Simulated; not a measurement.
# V_Sr (−1) in a 54-atom cell of SrO (Fm-3m), part 2 of 2

Wanted: the geometry of V_Sr at charge −1 in SrO (Fm-3m), and the states that it brings. We take a cell of 54 host atoms with 1 Sr taken out.

Plane-wave PAW DFT, r2SCAN; relaxation and single points of a defect supercell at fixed charge in a uniform background.

So far: The starting structure; Geometry, r2SCAN.

## Step 3: Levels and charges at this geometry

Level of this step: plane-wave PAW DFT, r2SCAN; single point of a charged defect supercell on the structure relaxed with r2SCAN; PAW set soft_1.

Defect states can disperse in a cell of this size, so the energy is taken again at a 2×2×2 shifted mesh, on the relaxed structure. This run also reports how far each state near the gap is spread, and the spin density at the nuclei.

The sampling is now a 2×2×2 shifted mesh.

File qm1_M1.point/input.yaml:

```yaml
crystal:
  checkpoint: "../qm1_M1.relax.run"
  host: checkpoint
total_charge: -1
basis:
  ecutwfc: 500
  xc_grid: 2
hamiltonian:
  xc: r2scan
  pseudopotentials: { kind: paw, paw: { folder: soft_1 } }
kpoints:
  mp_grid: { grid: [2, 2, 2], shift: [0.5, 0.5, 0.5] }
magnetization:
  spin_polarized: true
  initial_magnetization: 1
  spin_locking: { lock_magnetization: hard }
scf:
  occupations: { method: fermi_dirac, width: 0.01 }
  max_iter: 80
output:
  forces: true
  eigenvalues: true
  charged_corrections:
    epsilon: 3.86
    static_epsilon: 21.43
    defect_position: [0.5, 0.5, 0.5]
  eigenstates: { localisation: true }
  populations: true
  efg: {}
checkpoint:
  read: "../qm1_M1.relax.run"
  write: "../qm1_M1.point.run"
  compress: false
  write_wavefunctions: false
  write_every: 100000
```

Started as:

```sh
$ dft run input.yaml --threads 4 --pin off --max-ram 15073MiB --backend cpu --events-out ev --progress --plain --runs-dir out
```

Numbers of over 12 decimals in the logs are rounded to 6 here.

Log:

```text
[...]
crystal.checkpoint: the structure is that of <dir>, a `relax` run, at its step 5: its result, under r2scan at a charge of -1 e; 53 atoms read, 0 with a starting moment; crystal.structure_sha256 for this input is
Sr: output.efg is read without spin–orbit coupling, which moves field gradients at and beside such atoms by some per cent and up to a factor of two; PAW files take it under magnetization.noncollinear and magnetization.spin_orbit
[...]
Crystal: 53 atoms, lattice volume = 927.516 Å³
Basis set: ecut = 500 eV, 23505 PW (Γ), exchange–correlation on 160×160×160 points (8 copies of the dense FFT grid, shifted against one another)
Bands: 265, of which v1, the nominal top of the filled ones, is band 212 counted from 1 (211 counted from 0)
Symmetry: 1 space group operations
[...]
k-points: 4 of 8 (time reversal used)
[...]
Stability of the state it starts from, as read at its close in the collinear treatment: not read, because the mixer in use, unlike msr1, does not test its closes by its own steps (another_mixer); its run was given moments
Starting moments: Σ|m| = 1 μB on 53 of 53 sites; this step starts from the density that it was given
[...]
SCF iter  15: F=-107860.323890 eV  HF=-107860.323890 eV  |F-HF|=2.47e-10  |Δ(HF+E_count)|=   5.76e-9  Δρ=3.15e-7 (↑2.14e-7 ↓3.15e-7)  dr2=1.85e-9  dr2_τ=3.73e-11  dr2_m=1.24e-10  M=1.000 μB ∫|m|=1.217 μB  ethr=2.92e-12  ⟨swp⟩=3.0  Hψ=4167  notcnv=0
SCF 1 converged in 15 iterations: F = -107860.323890 eV  dr2 = 1.85e-9
[...]
this state was not tested for a lower state beside it, because the mixer in use, unlike msr1, does not test its closes by its own steps (another_mixer; see scf.mixing.algorithm and scf.lower_state_search)
SCF converged after 15 iterations
Magnetization: 1.0000 μB (212.0000 up, 211.0000 down)
Absolute magnetization: 1.2155 μB (∫|ρ↑−ρ↓|, with the PAW one-centre terms)
[...]
Per-site moments (μB) at R_I (Å): [(-0.000203301, 1.062357), (0.137756, 1.056611), (-0.000208515, 1.062973), [... 50 left out ...]
Free energy (F): -107860.323890 eV
[...]
Internal energy: -107860.315662 eV  (E = F + TS)
E sigma→0 (E₀):  -107860.319776 eV
Entropy (-TS):   -0.008228 eV (-0.155 meV/atom)
Fermi energy:    7.151581 (↑ 9.128308, ↓ 7.151581) eV
[...]
--- Forces (eV/Å), atoms counted from 1 ---
  atom   1  Sr     0.00035965     0.00219215    -0.00775032
  atom   2  O     -0.00352713     0.00296694     0.00152381
  [... 6 atoms left out ...]
  atom   9  Sr     0.00218851    -0.01893956     0.00135428
  [... 11 atoms left out ...]
  atom  21  Sr    -0.01623601    -0.00133418    -0.00164877
  [... 3 atoms left out ...]
  atom  25  Sr    -0.00589570    -0.00147853     0.00130220
  [... 3 atoms left out ...]
  atom  29  O      0.01346502    -0.01400799     0.00966038
  atom  30  Sr    -0.00277009    -0.01563036     0.00279826
  [... 2 atoms left out ...]
  atom  33  O     -0.00966500     0.01155760     0.00900224
  [... 1 atom left out ...]
  atom  35  O     -0.00982998     0.00964496    -0.00680617
  [... 9 atoms left out ...]
  atom  45  O      0.00923925     0.00757988    -0.00873798
  [... 1 atom left out ...]
  atom  47  O     -0.00779056    -0.01263664     0.00636210
  [... 3 atoms left out ...]
  atom  51  O      0.00750721    -0.01039202    -0.00513483
  [... 2 atoms left out ...]
  max |Σ_I F_I| component: 1.79e-2 eV/Å
--- PAW observables at the nuclei: V_zz in 10²¹ V/m², potentials from the cell's mean, atoms counted from 1 ---
  [... 16 lines on atoms farther from the defect left out ...]
  atom   9  Sr V_zz =    -2.146619   η = 0.6213   by run symmetry: allowed
            electrostatic potential = -5510.717842 V   contact ρ = 414135.688782 e/Å³   contact ρ_s (e/Å³): all electrons -0.075530, valence -0.072080
  [... 22 lines on atoms farther from the defect left out ...]
  atom  21  Sr V_zz =    -2.160593   η = 0.5965   by run symmetry: allowed
[...]
atom  25  Sr V_zz =    -2.089032   η = 0.7015   by run symmetry: allowed
[...]
atom  29  O  V_zz =    +2.279946   η = 0.0470   by run symmetry: allowed
[...]
atom  30  Sr V_zz =    -2.153808   η = 0.5842   by run symmetry: allowed
[...]
atom  33  O  V_zz =    +2.559657   η = 0.0383   by run symmetry: allowed
[...]
atom  35  O  V_zz =    +2.436991   η = 0.0455   by run symmetry: allowed
[...]
atom  45  O  V_zz =    +2.515136   η = 0.0405   by run symmetry: allowed
[...]
atom  47  O  V_zz =    +2.623121   η = 0.0380   by run symmetry: allowed
[...]
atom  51  O  V_zz =    +2.304341   η = 0.0455   by run symmetry: allowed
[...]
--- Charged-cell corrections in eV (Makov–Payne, q = -1.000 e, ε = 3.860 of the electrons, 21.430 with the ions) ---
[...]
E_corr1          = +0.552417  (monopole, q²α_M/2εL)
  F Makov-Payne    = n/a  (the rows are of the electrons' constant alone; dft place-levels tells what screens the charge)
[...]
--- Band table (eV; the first three rows and the last of 8) ---
[...]
[... further k-points left out ...]
--- Löwdin populations: 53 sites ---
  site symbol       q [e]    m [muB]
     0     Sr      8.3337    -0.0003
     1      O      7.3214     0.1437
  [... 6 atoms left out ...]
     8     Sr      8.3254    -0.0021
  [... 11 atoms left out ...]
    20     Sr      8.3254    -0.0021
  [... 3 atoms left out ...]
    24     Sr      8.3253    -0.0021
  [... 3 atoms left out ...]
    28      O      7.3229     0.1274
    29     Sr      8.3254    -0.0018
  [... 2 atoms left out ...]
    32      O      7.3171     0.1378
  [... 1 atom left out ...]
    34      O      7.3197     0.1331
  [... 9 atoms left out ...]
    44      O      7.3179     0.1363
  [... 1 atom left out ...]
    46      O      7.3156     0.1404
  [... 3 atoms left out ...]
    50      O      7.3224     0.1282
  [... 2 atoms left out ...]
  spilling = 0.018179 (of n_electrons = 423.000000)
```

Wall time 6.6 min (4 threads of Arm Neoverse V1, shared host); peak memory 6.3 GiB; 25 min of CPU time.

Under r2SCAN at a 2×2×2 shifted mesh the largest force component on this structure is 0.03 eV/Å.

From eigenstates.tsv, first k-point; energies on the run's zero. The participation number counts the atoms that a state is spread over, of 53; bands count from 0.

```csv
spin,band,energy (eV),occupation,participation,largest share on,share
down,204,6.924,1.00,20.8,O33,0.07
down,205,6.924,1.00,20.7,O51,0.07
down,206,6.963,1.00,20.5,O4,0.06
down,207,6.974,1.00,27.5,O29,0.06
down,208,6.975,1.00,20.5,O33,0.11
down,209,6.975,1.00,22.6,O47,0.10
down,210,7.170,0.13,9.1,O51,0.19
down,211,7.174,0.09,9.0,O47,0.18
down,212,11.473,0.00,45.6,Sr1,0.03
down,213,11.521,0.00,46.0,Sr1,0.03
down,214,11.524,0.00,46.1,Sr15,0.03
up,206,6.871,1.00,28.3,O43,0.05
up,207,6.883,1.00,19.7,O39,0.08
up,208,6.885,1.00,19.8,O29,0.07
up,209,6.904,1.00,20.6,O37,0.06
up,210,6.972,1.00,27.7,O39,0.05
up,211,6.973,1.00,28.0,O43,0.05
up,212,11.473,0.00,45.6,Sr1,0.03
up,213,11.521,0.00,46.0,Sr1,0.03
up,214,11.524,0.00,46.1,Sr15,0.03
up,215,11.967,0.00,51.8,O33,0.03
up,216,12.039,0.00,45.6,Sr5,0.03
```

Löwdin populations of the atoms near the centre, and their excess over far atoms of the same element, which can also hold differences between inequivalent host sites (the log counts sites from 0):

```csv
atom,distance from the centre (Å),electrons,excess
O33,2.79,7.317,-0.050
O45,2.79,7.318,-0.050
O29,2.79,7.323,-0.045
O51,2.79,7.322,-0.045
O35,2.80,7.320,-0.048
O47,2.80,7.316,-0.052
Sr30,3.58,8.325,-0.006
Sr9,3.58,8.325,-0.006
```

The largest moments in the atoms' spheres: O2 0.14, O47 0.13, O33 0.13, O45 0.13, O35 0.12, O51 0.12 μB.

Isotropic hyperfine couplings from the contact spin densities (Fermi contact term with core polarisation, no dipolar part), the largest:

```csv
atom,isotope,distance from the centre (Å),contact spin density (e/Å³),A (MHz)
O2,17O,7.73,0.124,-11.2
O47,17O,2.80,0.116,-10.4
O33,17O,2.79,0.114,-10.2
O45,17O,2.79,0.112,-10.1
O35,17O,2.80,0.110,-9.9
O51,17O,2.79,0.105,-9.5
O29,17O,2.79,0.105,-9.4
Sr25,87Sr,3.58,-0.0779,2.2
Sr28,87Sr,3.60,-0.0779,2.2
Sr44,87Sr,3.59,-0.0765,2.2
```

From the caveats of place-levels on the r2SCAN run of this state at a 2×2×2 shifted mesh, each cut to its opening words:

- charge −1 (1 μB): it parts from the run at its places by a charge that spreads by about 3.4 Å along one vector (1.5 Å or more is wide), by its potential at epsilon 3.86, taken [...]
- charge −1 (1 μB): its alignment with the host at atomic sites is doubtful: the cell is too small to show whether the defect's potential has decayed: take a larger one
- charge −1 (1 μB): flagged: stability check not made

## Step 4: Summary of results

```
charge                                                                 : −1
total moment                                                           : 1.00 μB, locked in the input
energy gained in the first finished relaxation of this state as set up : 1.94 eV, from the randomly displaced start
largest displacement from the ideal sites                              : 0.21 Å
atoms nearest to the centre                                            : O 2.79, O 2.79, O 2.79, O 2.79, O 2.80, O 2.80 Å
states at the filling edge                                             : filled in part
largest moment in an atom's sphere                                     : 0.14 μB on O2; 3 others come within a tenth of that
```

At charge −1 the cell relaxes by 1.94 eV from its start (a figure that depends in part on that start) in its first finished relaxation; after the last one (r2SCAN) atoms stand up to 0.21 Å from the ideal sites. place-levels (r2SCAN) holds charge −1 at 1 μB, and puts (0/−1) at 0.13 eV and (−1/−2) at 0.40 eV above the valence top, with a gap of 3.80 eV. The energy fell by 1.942 eV from the randomly displaced start; against the sites as typed, O33 ends farthest off, by 0.21 Å, once the mean shift is taken out. Against a neutral run at the same places, place-levels reads the difference in charge as wide (3.35 Å where it is widest against the cell, wide from 1.55 Å); the carrier so read can be that of either run. Under r2SCAN at a 2×2×2 shifted mesh, some levels at the filling edge are filled in part, under a smearing of 0.01 eV. Under r2SCAN the spin or a carrier reads as spread out; as far as it is, those hyperfine couplings shrink as the cell grows and aren't those of a centre alone. Keep in mind: r2SCAN makes the gap too small and tends to spread out bound carriers.

[Logs are printed without paths, hosts, clocks, repeated set-up lines and the standing remarks that a program may print on its own settings, such as how far it seeks lower states.]

[Hosts, paths, dates, database ids (printed as entryN), source tags and the programs' standing remarks are cut or masked in the printed files.]

[A defect's name tells the site on which it was built; relaxed atoms can leave that site.]

[For some hosts the program warned that the k-mesh of the response run may be too coarse for force constants and the static dielectric constant; such warnings are not shown here.]
